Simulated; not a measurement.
**Sharvin conductance of Al (Fm-3m)**

Wanted: the ballistic conductance of Al (Fm-3m) along low-index directions, as a figure of merit for narrow wires.

Calculated with an electronic-structure code; plane-wave DFT, PBE, PAW files; ballistic transport by layer matching (Landauer), zero bias.

This is a report of a sequence of runs, with most program output left out.

## Step 1: Starting point

The structure is cubic, space group Fm-3m (No. 225). The conventional cell has a = 4.048 Å, b = 4.048 Å, c = 4.048 Å, α = 90.00°, β = 90.00°, γ = 90.00°. Al has 12 Al at 2.86 Å nearest.

Coordinates:

```cif
data_structure
_symmetry_space_group_name_H-M 'P 1'
_symmetry_Int_Tables_number 1
_cell_length_a 2.8623
_cell_length_b 2.8623
_cell_length_c 2.8623
_cell_angle_alpha 60.000
_cell_angle_beta 60.000
_cell_angle_gamma 60.000
_cell_volume 16.58
loop_
_atom_site_label
_atom_site_type_symbol
_atom_site_fract_x
_atom_site_fract_y
_atom_site_fract_z
_atom_site_occupancy
Al1 Al 0.00000 0.00000 0.00000 1
```

## Step 2: The bulk crystal

A single point of the primitive cell comes first: the pressure and the density of states show where the cell and the Fermi level stand, and the states by energy give velocity sums over the whole Fermi surface.

The input, input.yaml:

```yaml
crystal:
  lattice:
    - [0.0, 2.023985, 2.023985]
    - [2.023985, 0.0, 2.023985]
    - [2.023985, 2.023985, 0.0]
  atoms:
    - { symbol: Al, position: [0.0, 0.0, 0.0] }
hamiltonian:
  xc: pbe
scf:
  occupations: { method: methfessel_paxton, width: 0.1 }
kpoints:
  mp_grid: { grid: [17, 17, 17] }
output:
  states_by_energy: { minimum_broadening: 0.025 }
  dos: { projected: false, e_range: [-8, 6], de: 0.05 }
  forces: true
  stress: true
  write_potential: true
  write_density: true
  volumetric_format: npy
  elf: true
```

The run is started by

```console
dft run input.yaml --threads 4 --pin off --max-ram 14336MiB --backend cpu --events-out ev --progress --plain --runs-dir out
```

Run time: 18 s. Hardware: 4 threads of Arm Neoverse V1, shared host; peak memory 0.63 GiB.

This step gave:

```
free energy             : -537.5043 eV
energy at zero smearing : -537.5042 eV
Fermi energy            : 7.895 eV
pressure                : -0.4468 GPa
```

The density of states has structure finer than the step of the table below, so its rows give means over 0.5 eV, whole bins alone (the curve runs from -8 to 6 eV). Peaks (eV: height): -4.80: 0.347, -3.55: 0.396, -3.00: 0.415, -0.75: 0.457, 5.60: 0.623.

Cut short of the highest computed levels, where the bands run out. Density of states against energy, zero at the Fermi level; means over each step:

```csv
energy (eV),density of states (states/eV a cell)
-7.5,0.225
-7.0,0.242
-6.5,0.258
-6.0,0.274
-5.5,0.289
-5.0,0.324
-4.5,0.322
-4.0,0.305
-3.5,0.354
-3.0,0.388
-2.5,0.377
-2.0,0.340
-1.5,0.343
-1.0,0.412
-0.5,0.403
0.0,0.367
0.5,0.430
1.0,0.439
1.5,0.422
2.0,0.445
2.5,0.462
3.0,0.472
3.5,0.478
4.0,0.498
4.5,0.509
5.0,0.549
5.5,0.593
```

Electrostatic potential energy in the ac plane of the conventional cell at fractional y = 0.000, with atoms of Al within 0.2 Å of it. With pseudopotentials it is smooth inside the atoms' cores, unlike the true potential.

Ten even steps from '_' (-10 eV) to '@' (10 eV), each cell a mean:
```
++::__--##@@@@@@@@%%**..__==
..__..++%%@@@@@@@@%%##--____
..::==##%%%%####%%%%%%**--..
**####%%##++----==**##%%##**
%%@@%%##==..______::**%%%%%%
@@@@@@##::__::--..__==%%@@@@
@@@@%%**....++**--__--##@@@@
@@@@%%**..__==++::__--##@@@@
@@@@%%##--____..__..++%%@@@@
##%%%%%%**--....::==##%%%%##
--==**##%%##****####%%##++--
____::**%%%%%%%%@@%%##==..__
--..__==%%@@@@@@@@@@##::__::
**--__--##@@@@@@@@%%**....++
```
Columns run along a (4.0 Å; values clipped at the 3rd and 97th percentile), rows up along c (4.0 Å), edges of the conventional cell, whose origin can differ from the input's. Atoms in or near the plane, at fractional coordinates: Al at (0.00, 0.00), Al at (0.50, 0.50).

ELF in the ac plane of the conventional cell at fractional y = 0.000, with atoms of Al within 0.2 Å of it. It is the smooth field of the valence electrons, not physical close to the nuclei.

Ten even steps from '_' (0.07) to '@' (0.62), each cell a mean:
```
..__--####++----==++##**..__
__::**@@%%**++==++##%%%%++..
++##@@@@@@%%##**##%%@@@@%%**
##%%@@@@@@@@####%%@@@@@@%%##
++**##@@@@**--::==%%@@%%##++
--==**%%##::______==%%##++==
::--++##++__..::__::##**==--
--==++##**..__..__--####++--
==++##%%%%++..__::**@@%%**++
**##%%@@@@%%**++##@@@@@@%%##
##%%@@@@@@%%####%%@@@@@@@@##
::==%%@@%%##++++**##@@@@**--
____==%%##++==--==**%%##::__
::__::##**==--::--++##++__..
```
Columns run along a (4.0 Å), rows up along c (4.0 Å), edges of the conventional cell, whose origin can differ from the input's. Atoms in or near the plane, at fractional coordinates: Al at (0.00, 0.00), Al at (0.50, 0.50).

Valence density in the ac plane of the conventional cell at fractional y = 0.000, with atoms of Al within 0.2 Å of it. It is the smooth field of the valence electrons, not physical close to the nuclei.

Ten even steps from '_' (0.07 e/Å³) to '@' (0.21 e/Å³), each cell a mean:
```
__..**@@##++----==**%%%%==__
--++%%@@##**++++++**%%@@##==
##%%@@@@%%########%%@@@@@@%%
%%%%%%@@@@@@@@%%@@@@@@@@%%%%
++**##%%@@%%**++##@@@@%%****
====**%%%%++....--##@@##++==
--==++%%##--____..++%%##++--
--==**%%%%==____..**@@##++--
++++**%%@@##==--++%%@@##**++
####%%@@@@@@%%##%%@@@@%%####
%%@@@@@@@@%%%%%%%%%%@@@@@@@@
++##@@@@%%****++**##%%@@%%**
..--##@@##++======**%%%%++..
__..++%%##++----==++%%##--__
```
Columns run along a (4.0 Å), rows up along c (4.0 Å), edges of the conventional cell, whose origin can differ from the input's. Atoms in or near the plane, at fractional coordinates: Al at (0.00, 0.00), Al at (0.50, 0.50).

The pressure of -0.45 GPa shows that this functional would shrink the cell, by an amount that the stiffness sets; the lattice is kept as given.

## Step 3: Current along the normal of (100)

The cell is set up so that its first two vectors span the (100) plane. A perfect crystal passes every channel, so the count of right-moving states at the Fermi level is the result. The mesh across the current, 28×28, is finer than the density's, because channels open and close sharply across the zone. Energies from -0.27 to 0.27 eV in steps of 0.036 eV cover the slope of the Fermi function at 300 K, so the program can form a conductance.

System of this step: Al. It takes space group Fm-3m (No. 225, cubic). Conventional cell: a = 4.048 Å, b = 4.048 Å, c = 4.048 Å, α = 90.00°, β = 90.00°, γ = 90.00°. Al has 12 Al at 2.86 Å nearest. built on the (1 0 0) plane.

The input, input.yaml:

```yaml
crystal:
  lattice:
    - [2.862347037, 0.0, 0.0]
    - [0.0, 2.862347037, 0.0]
    - [0.0, 0.0, 4.04797]
  atoms:
    - { symbol: Al, position: [0.0, 0.0, 0.0] }
    - { symbol: Al, position: [0.5, 0.5, 0.5] }
hamiltonian:
  xc: pbe
scf:
  occupations: { method: methfessel_paxton, width: 0.1 }
kpoints:
  mp_grid: { grid: [14, 14, 10] }
output:
  transmission:
    leads: [[0, 0]]
    kmesh: [28, 28]
    e_range: [-0.27, 0.27]
    de: 0.036
```

Elapsed: 20 s, on 4 threads; peak memory 0.32 GiB; 68 s of CPU time.

Numbers from this step:

* free energy: -1074.9994 eV
* energy at zero smearing: -1074.9994 eV
* Fermi energy: 7.891 eV
* cell area: 8.193 Å²
* ballistic conductance of the lead: 1.53e15 S/m²
* estimated errors of the lead's conductance: 0, 4.9, 0 % (band edges, k-mesh, distance from neutral)
* lead conductance per cell: 1.622 G₀

Per spin. The open channels, zone mean, lead by energy, zero at the Fermi level:

```csv
energy (eV),"open channels, zone mean, lead"
-0.270,1.56
-0.234,1.56
-0.198,1.57
-0.162,1.56
-0.126,1.57
-0.090,1.60
-0.054,1.62
-0.018,1.62
0.018,1.61
0.054,1.61
0.090,1.68
0.126,1.71
0.162,1.68
0.198,1.72
0.234,1.71
0.270,1.69
```

Open channels over k1 and k2. At -0.0180 eV from the Fermi level (the log's summary may quote the solved energy on the other side of it).

Values, 12 rows by 16 columns, each cell a mean:
```
2.84 3.08 1.86 1.94 2.00 2.00 1.90 1.86 1.86 1.86 1.96 2.00 2.00 1.84 2.20 3.51
2.20 2.00 2.76 2.02 1.53 1.29 1.08 1.00 1.00 1.00 1.20 1.29 1.71 2.49 2.51 1.78
2.00 1.96 1.94 1.37 1.00 1.12 1.49 1.86 1.86 1.73 1.37 1.00 1.18 1.55 1.96 2.00
2.00 2.00 1.29 1.00 1.27 1.06 1.31 1.43 1.43 1.43 1.12 1.24 1.08 1.00 1.71 2.00
2.00 1.80 1.08 1.16 1.88 1.10 1.00 1.00 1.00 1.00 1.00 1.41 1.69 1.04 1.31 2.00
2.00 1.71 1.00 1.57 2.00 1.14 1.00 1.00 1.00 1.00 1.00 1.57 2.00 1.14 1.14 2.00
2.00 1.71 1.00 1.49 2.00 1.14 1.00 1.00 1.00 1.00 1.00 1.57 1.94 1.12 1.14 2.00
2.00 1.92 1.20 1.00 1.53 1.04 1.00 1.00 1.00 1.00 1.00 1.16 1.41 1.00 1.55 2.00
2.00 2.00 1.53 1.00 1.18 1.18 1.73 1.86 1.86 1.86 1.49 1.24 1.00 1.12 1.84 2.00
2.00 1.84 2.27 1.82 1.08 1.00 1.06 1.43 1.43 1.31 1.00 1.00 1.33 2.18 1.98 1.94
2.88 2.55 2.51 1.94 1.88 1.71 1.41 1.29 1.29 1.29 1.59 1.71 2.00 2.04 2.76 2.27
2.29 3.27 2.08 2.00 2.00 2.00 2.00 2.00 2.00 2.00 2.00 2.00 2.00 1.96 2.55 2.96
```
Columns: k1 (b1) from -0.5 to 0.464; rows upwards: k2 (b2) from -0.5 to 0.464.

K parallel (0, 0); listed up to 1.5 Å⁻¹. Im kz of the slowest decaying states against energy, zero at the Fermi level:

```csv
energy (eV),decay 1 (Å⁻¹),decay 2 (Å⁻¹),decay 3 (Å⁻¹)
-0.270,1.21,1.37,-
-0.234,1.21,1.36,-
-0.198,1.21,1.36,-
-0.162,1.20,1.35,-
-0.126,1.20,1.35,-
-0.090,1.19,1.34,1.50
-0.054,1.19,1.34,1.50
-0.018,1.19,1.34,1.49
0.018,1.18,1.33,1.49
0.054,1.18,1.33,1.49
0.090,1.17,1.32,1.49
0.126,1.17,1.32,1.48
0.162,1.17,1.31,1.48
0.198,1.16,1.31,1.48
0.234,1.16,1.31,1.47
0.270,1.15,1.30,1.47
```

The program's largest error estimate for it is 4.9 %, from the k-mesh.

By hand: G/A = G0 N/A = 7.748×10⁻⁵ S × 1.622 / 8.193×10⁻²⁰ m² = 1.53×10¹⁵ S/m², with N the thermal mean of the channels per spin.

## Step 4: Current along the normal of (110)

The cell is set up so that its first two vectors span the (110) plane. A perfect crystal passes every channel, so the count of right-moving states at the Fermi level is the result.

This run holds the same structure in another cell (b 2.862 → 4.048 Å, c 4.048 → 2.862 Å).

The input, input.yaml:

```yaml
crystal:
  lattice:
    - [2.862347037, 0.0, 0.0]
    - [0.0, 4.04797, 0.0]
    - [0.0, 0.0, 2.862347037]
  atoms:
    - { symbol: Al, position: [0.0, 0.0, 0.0] }
    - { symbol: Al, position: [0.5, 0.5, 0.5] }
hamiltonian:
  xc: pbe
scf:
  occupations: { method: methfessel_paxton, width: 0.1 }
kpoints:
  mp_grid: { grid: [14, 10, 14] }
output:
  transmission:
    leads: [[0, 0]]
    kmesh: [28, 20]
    e_range: [-0.27, 0.27]
    de: 0.036
```

It took 52 s on 4 threads; peak memory 0.35 GiB; 3.1 min of CPU time.

Numbers from this step:

| Item | Value |
| --- | --- |
| cell area | 11.59 Å² |
| ballistic conductance of the lead | 1.47e15 S/m² |
| estimated errors of the lead's conductance | 0, 5.9, 0.2 % (band edges, k-mesh, distance from neutral) |
| lead conductance per cell | 2.193 G₀ |

Per spin. Open channels, zone mean, lead against energy, zero at the Fermi level:

```csv
energy (eV),"open channels, zone mean, lead"
-0.270,2.05
-0.234,2.10
-0.198,2.10
-0.162,2.09
-0.126,2.10
-0.090,2.13
-0.054,2.17
-0.018,2.18
0.018,2.16
0.054,2.23
0.090,2.23
0.126,2.22
0.162,2.24
0.198,2.26
0.234,2.29
0.270,2.28
```

Open channels over k1 and k2. At -0.0180 eV from the Fermi level (the log's summary may quote the solved energy on the other side of it).

Values, 12 rows by 16 columns, each cell a mean:
```
0.69 1.26 1.94 2.40 2.00 2.00 2.00 2.00 2.00 2.00 2.00 2.00 2.43 1.91 1.83 1.26
2.00 3.60 2.43 1.23 2.46 2.00 2.00 2.00 2.00 2.00 2.00 2.00 2.20 1.40 3.20 3.60
3.14 3.54 2.83 1.00 1.89 2.00 2.00 2.00 2.00 2.00 2.00 2.00 1.46 1.57 3.37 2.86
3.83 2.17 2.77 1.86 1.86 2.14 2.00 2.00 2.00 2.00 2.00 2.57 1.00 2.71 2.37 2.83
2.57 2.86 2.14 1.69 1.77 2.17 2.29 2.80 2.80 2.69 2.03 2.54 1.00 2.14 2.43 2.89
2.00 2.51 2.89 2.54 2.29 2.80 2.31 3.00 3.00 2.77 2.31 3.11 2.11 2.51 2.91 2.17
2.17 2.91 2.37 1.34 1.60 2.23 1.86 3.00 3.00 2.66 1.69 2.49 1.00 1.80 2.77 2.66
3.43 2.46 2.43 1.86 1.86 2.14 2.14 2.20 2.20 2.20 2.06 2.57 1.00 2.60 2.14 2.94
3.49 2.86 2.83 1.34 1.60 2.06 2.00 2.00 2.00 2.00 2.00 2.23 1.00 2.03 2.97 2.80
2.57 3.83 2.77 1.00 2.57 2.00 2.00 2.00 2.00 2.00 2.00 2.00 2.14 1.46 3.60 3.31
1.37 2.29 2.00 2.00 2.11 2.00 2.00 2.00 2.00 2.00 2.00 2.00 2.37 1.63 2.23 2.69
0.00 0.23 1.14 3.43 2.00 2.00 2.00 2.00 2.00 2.00 2.00 2.00 2.69 2.57 0.69 0.00
```
Columns: k1 (b1) from -0.5 to 0.464; rows upwards: k2 (b2) from -0.5 to 0.45.

K parallel (0, 0); listed up to 1.5 Å⁻¹. The Im kz of the slowest decaying states by energy, zero at the Fermi level:

```csv
energy (eV),decay 1 (Å⁻¹),decay 2 (Å⁻¹)
-0.270,1.36,1.37
-0.234,1.36,1.37
-0.198,1.35,1.37
-0.162,1.35,1.36
-0.126,1.34,1.36
-0.090,1.34,1.36
-0.054,1.33,1.35
-0.018,1.33,1.35
0.018,1.33,1.35
0.054,1.32,1.34
0.090,1.32,1.34
0.126,1.31,1.34
0.162,1.31,1.33
0.198,1.30,1.33
0.234,1.30,1.33
0.270,1.29,1.33
```

The ballistic conductance of the lead is 1.5e15 S/m², 4.4 % under the 1.5e15 S/m² of the last finished run, within the error estimates, leads' steps apart, of 4.9 and 5.9 %.

## Step 5: Current along the normal of (111)

The cell is set up so that its first two vectors span the (111) plane. A perfect crystal passes every channel, so the count of right-moving states at the Fermi level is the result.

System of this step: Al. The structure is cubic, space group Fm-3m (No. 225). The conventional cell has a = 4.048 Å, b = 4.048 Å, c = 4.048 Å, α = 90.00°, β = 90.00°, γ = 90.00°. Al has 12 Al at 2.86 Å nearest. built on the (1 1 1) plane.

The input, input.yaml:

```yaml
crystal:
  lattice:
    - [2.862347037, 0.0, 0.0]
    - [-1.4311735185, 2.4788652485, 0.0]
    - [0.0, 0.0, 7.0112897075]
  atoms:
    - { symbol: Al, position: [0.0, 0.0, 0.0] }
    - { symbol: Al, position: [0.3333333333, 0.6666666667, 0.3333333333] }
    - { symbol: Al, position: [0.6666666667, 0.3333333333, 0.6666666667] }
hamiltonian:
  xc: pbe
scf:
  occupations: { method: methfessel_paxton, width: 0.1 }
kpoints:
  mp_grid: { grid: [16, 16, 6] }
output:
  transmission:
    leads: [[0, 0]]
    kmesh: [34, 34]
    e_range: [-0.27, 0.27]
    de: 0.036
```

It took 21 s on 4 threads; peak memory 0.34 GiB; 73 s of CPU time.

This step gave:

```yaml
free_energy: -1612.5168 eV
fermi_energy: 7.912 eV
cell_area: 7.095 Å²
ballistic_conductance_of_the_lead: 1.48e15 S/m²
estimated_errors_of_the_lead_s_conductance: 0, 3.1, 0.3 % (band edges, k-mesh, distance from neutral)
lead_conductance_per_cell: 1.354 G₀
```

Per spin. Open channels, zone mean, lead against energy, zero at the Fermi level:

```csv
energy (eV),"open channels, zone mean, lead"
-0.270,1.27
-0.234,1.29
-0.198,1.31
-0.162,1.30
-0.126,1.30
-0.090,1.29
-0.054,1.33
-0.018,1.34
0.018,1.37
0.054,1.36
0.090,1.39
0.126,1.43
0.162,1.40
0.198,1.41
0.234,1.41
0.270,1.44
```

Open channels over k1 and k2. At -0.0180 eV from the Fermi level (the log's summary may quote the solved energy on the other side of it).

Values, 12 rows by 16 columns, each cell a mean:
```
1.82 1.36 1.88 1.63 1.00 1.42 1.68 1.65 1.68 1.88 2.00 2.14 1.25 1.70 2.14 2.00
1.53 1.98 1.79 1.12 1.00 1.00 1.02 1.39 1.75 1.81 1.79 2.04 0.96 0.38 1.38 2.01
1.42 1.26 1.04 1.00 1.00 1.00 1.00 1.00 1.01 1.12 1.33 1.44 1.02 0.83 0.71 1.43
1.39 1.05 1.00 1.00 1.00 1.00 1.00 1.00 1.00 1.00 1.00 1.00 1.29 1.79 2.21 2.02
1.70 1.61 1.02 1.00 1.00 1.00 1.00 1.00 1.00 1.00 1.00 1.00 1.07 1.78 1.78 2.00
1.82 1.71 1.52 1.00 1.00 1.00 1.00 1.00 1.00 1.00 1.00 1.00 1.00 1.49 1.73 1.80
2.00 1.63 1.83 1.19 1.00 1.00 1.00 1.00 1.00 1.00 1.00 1.00 1.00 1.00 1.74 1.53
1.72 1.99 1.77 1.50 1.00 1.00 1.00 1.00 1.00 1.00 1.00 1.00 1.00 1.00 1.02 1.81
1.60 1.99 1.80 1.60 1.00 1.00 1.00 1.00 1.00 1.00 1.00 1.00 1.00 1.00 1.00 1.06
1.58 1.00 0.44 0.43 1.63 1.62 1.50 1.30 1.06 1.00 1.00 1.00 1.00 1.04 1.43 1.80
1.89 2.14 1.37 0.51 1.81 2.04 1.83 1.65 1.82 1.52 1.05 1.00 1.02 1.72 1.98 1.47
2.00 2.00 1.77 1.52 1.60 1.71 1.96 2.00 1.70 1.69 1.72 1.27 1.29 1.71 1.53 1.82
```
Columns: k1 (b1) from -0.5 to 0.471; rows upwards: k2 (b2) from -0.5 to 0.471.

The ballistic conductance of the lead is 1.5e15 S/m², 0.82 % over the 1.5e15 S/m² of the last finished run, within the error estimates, leads' steps apart, of 5.9 and 3.1 %.

## Step 6: Current along the normal of (210)

The cell is set up so that its first two vectors span the (210) plane. A perfect crystal passes every channel, so the count of right-moving states at the Fermi level is the result.

This run holds the same structure in another cell (a 2.862 → 4.958 Å, b 2.862 → 4.048 Å, c 7.011 → 2.862 Å, β 90.0 → 106.8°, γ 120.0 → 65.9°).

The input, input.yaml:

```yaml
crystal:
  lattice:
    - [4.957730497, 0.0, 0.0]
    - [1.6525768323, 3.6952741352, 0.0]
    - [-0.8262884162, 0.3695274135, 2.7154608273]
  atoms:
    - { symbol: Al, position: [0.0, 0.0, 0.0] }
    - { symbol: Al, position: [0.6666666667, 0.6666666667, 0.3333333333] }
    - { symbol: Al, position: [0.3333333333, 0.3333333333, 0.6666666667] }
hamiltonian:
  xc: pbe
scf:
  occupations: { method: methfessel_paxton, width: 0.1 }
kpoints:
  mp_grid: { grid: [11, 11, 14] }
output:
  transmission:
    leads: [[0, 0]]
    kmesh: [22, 22]
    e_range: [-0.27, 0.27]
    de: 0.036
```

Wall time 3.3 min (4 threads); peak memory 0.5 GiB; 12 min of CPU time.

Numbers from this step:

```
free energy                                : -1612.5029 eV
energy at zero smearing                    : -1612.5030 eV
Fermi energy                               : 7.873 eV
cell area                                  : 18.32 Å²
ballistic conductance of the lead          : 1.50e15 S/m²
estimated errors of the lead's conductance : 0, 3.6, 0.4 % (band edges, k-mesh, distance from neutral)
lead conductance per cell                  : 3.549 G₀
```

Per spin. Table of open channels, zone mean, lead by energy, zero at the Fermi level:

```csv
energy (eV),"open channels, zone mean, lead"
-0.270,3.35
-0.234,3.33
-0.198,3.35
-0.162,3.42
-0.126,3.44
-0.090,3.47
-0.054,3.51
-0.018,3.54
0.018,3.56
0.054,3.56
0.090,3.59
0.126,3.61
0.162,3.63
0.198,3.66
0.234,3.66
0.270,3.70
```

Open channels over k1 and k2. At -0.0180 eV from the Fermi level (the log's summary may quote the solved energy on the other side of it).

Ten even steps from '0' (1.00) to '9' (6.00):
```
4444444444442244444224
4448888444444466664444
6664846664444664664444
6646646666446644664466
6464646666466606664666
6444464666866226686664
4444464668862426886646
4444446488824428884644
6666666666444446666666
6644464668444486646444
6666668899646998866666
6444646684444866464446
6666666644444666666666
4446488824428884644444
4646688624268866464444
6466686622668666464444
6666466606664666646464
6664466446644666646646
6444466466444466648466
4444466664444444888844
4422444442244444444444
2244444444222444444442
```
Columns: k1 (b1) from -0.5 to 0.455; rows upwards: k2 (b2) from -0.5 to 0.455.

K parallel (0, 0); listed up to 1.5 Å⁻¹. Im kz of the slowest decaying states against energy, zero at the Fermi level:

```csv
energy (eV),decay 1 (Å⁻¹),decay 2 (Å⁻¹)
-0.270,0.0649,0.369
-0.234,0.0647,0.355
-0.198,0.0642,0.341
-0.162,0.0634,0.326
-0.126,0.0621,0.310
-0.090,0.0605,0.293
-0.054,0.0585,0.276
-0.018,0.0558,0.257
0.018,0.0526,0.236
0.054,0.0485,0.213
0.090,0.0433,0.188
0.126,0.0364,0.157
0.162,0.0259,0.119
0.198,0.056,-
0.234,-,-
0.270,-,-
```

The ballistic conductance of the lead is 1.5e15 S/m², 1.5 % over the 1.5e15 S/m² of the last finished run, within the error estimates, leads' steps apart, of 3.1 and 3.6 %.

(Part 1 of 2 ends here.)

[Logs are printed without paths, hosts, clocks, repeated set-up lines and the standing remarks that a program may print on its own settings, such as how far it seeks lower states.]

[Hosts, paths, dates, database ids (printed as entryN), source tags and the programs' standing remarks are cut or masked in the printed files.]
